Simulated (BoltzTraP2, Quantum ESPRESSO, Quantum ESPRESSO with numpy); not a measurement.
## NaCl: |S| of electrons against n = N_ionised, fitted and tested on a withheld row

The database entry behind the starting cell differs from later determinations by our own check (an axis about 0.4 % short against later determinations), so it need not match the best structure at ambient conditions.

System: NaCl, 1 Na and 1 Cl in the cell, space group Fm-3m. Cell as run: a = 3.974, b = 3.974, c = 3.974 Å, angles 60.0, 60.0, 60.0°, 2 atoms. From the study “What limits the mobility in NaCl”.

Method: DFT PBE, scalar-relativistic, plane waves, PseudoDojo norm-conserving pseudopotentials (Quantum ESPRESSO 7.5). Settings shared by all rows: cutoff 88 Ry, fixed occupations. The relaxation-time mobilities include in-scattering, computed again from the inputs after a first pass without it. The continuum model cannot tell whether a carrier traps itself on a few atoms, as holes do in many halides and oxides. Two models stand side by side: the polaron model dresses the carrier and counts polar modes alone, while the relaxation-time model keeps the bare mass and adds acoustic and impurity scattering, so their mobilities need not agree. Hellwarth's formula also reads low where kT is well under the phonon energy, by about 3kT/2ħω. These are closed-form models on parabolic, isotropic bands, good for trends.

Parabolic valleys; elastic rates added, polar scattering with in-scattering (Rode's ladder).

Results; the value marked ? is withheld:

| n = N_ionised (cm⁻³) | \|S\| of electrons (μV/K) |
| --- | --- |
| 1.000e15 | 943 |
| 1.000e16 | ? |
| 1.000e17 | 551 |
| 1.000e18 | 365 |
| 1.000e19 | 190 |
| 1.000e20 | 62 |

**Question.** What |S| of electrons should the row at n = N_ionised = 1.000e16 cm⁻³ hold? Fit a suitable law to the other rows.

**Law.** For a non-degenerate semiconductor the Seebeck coefficient moves by (k/e) ln 10 = 198 μV/K for each decade of carriers, a straight line in log10 n. Only rows with |S| over 200 μV/K (a picked bound, near the onset of degeneracy) and past any maximum of |S| are used. In symbols, S = c0 + c1 log10 n, with |S| of electrons in μV/K.

**Fit.** Least squares on 3 rows: the means are 16.6667 for log10 n and 619.667 for the value; the sums about the means are Sxx = 4.66667 and Sxy = -901.333. So c1 = Sxy/Sxx = -193.14 and c0 = 619.667 − c1 × 16.6667 = 3838.71.

| n = N_ionised (cm⁻³) | log10 n | computed | fit | computed − fit |
| --- | --- | --- | --- | --- |
| 1.000e15 | 15 | 943 | 941.6 | 1.4 |
| 1.000e17 | 17 | 551 | 555.3 | -4.3 |
| 1.000e18 | 18 | 365 | 362.2 | 2.8 |

The slope is -193 μV/K a decade, 97 % of the non-degenerate 198.

**Prediction.** At n = N_ionised = 1.000e16 cm⁻³, log10 n = 16, so the law predicts 748.5 μV/K. The computed value is 745 μV/K, 3.5 below the prediction (0.5 % of it). The row lies between fitted rows, so this is an interpolation.

Wall times in the study that this comes from, which may hold more runs than are used here (PBE, NaCl, 2 atoms), on shared hosts:

| program | run | k-mesh | cutoff | dense mesh | hardware | runs | wall time |
| --- | --- | --- | --- | --- | --- | --- | --- |
| Quantum ESPRESSO's pw.x | SCF | 6×6×6 | 88 Ry | – | 8 MPI ranks of Arm Neoverse V2 | 7 | 2.2 to 3.7 s each |
| Quantum ESPRESSO's pw.x | SCF | 8×8×8 | 88 Ry | – | 8 MPI ranks of Arm Neoverse V2 | 1 | 4.2 s |
| Quantum ESPRESSO's pw.x | states at fixed density | 20×20×20 | 88 Ry | 20×20×20 | 8 MPI ranks of Arm Neoverse V2 | 1 | 19 s |
| Quantum ESPRESSO's pw.x | bands at fixed density | – | 88 Ry | – | 8 MPI ranks of Arm Neoverse V2 | 7 | 1.2 to 8.1 s each |
| BoltzTraP2 | BoltzTraP2 interpolation and integration | – | – | 20×20×20 | 8 threads of Arm Neoverse V2 | 1 | 4 s |
| Quantum ESPRESSO's ph.x | phonons by linear response | 8×8×8 | 88 Ry | – | 8 MPI ranks of Arm Neoverse V2 | 1 | 54 s |
| Quantum ESPRESSO's dynmat.x | zone-centre modes, IR and Raman | 8×8×8 | 88 Ry | – | 1 thread of Arm Neoverse V2 | 2 | 0.47 s each |

Each time is that of one step. Some steps read the files of earlier runs, which need not all be listed here.

[Hosts, paths, dates, database ids (printed as entryN), source tags and the programs' standing remarks are cut or masked in the printed files.]
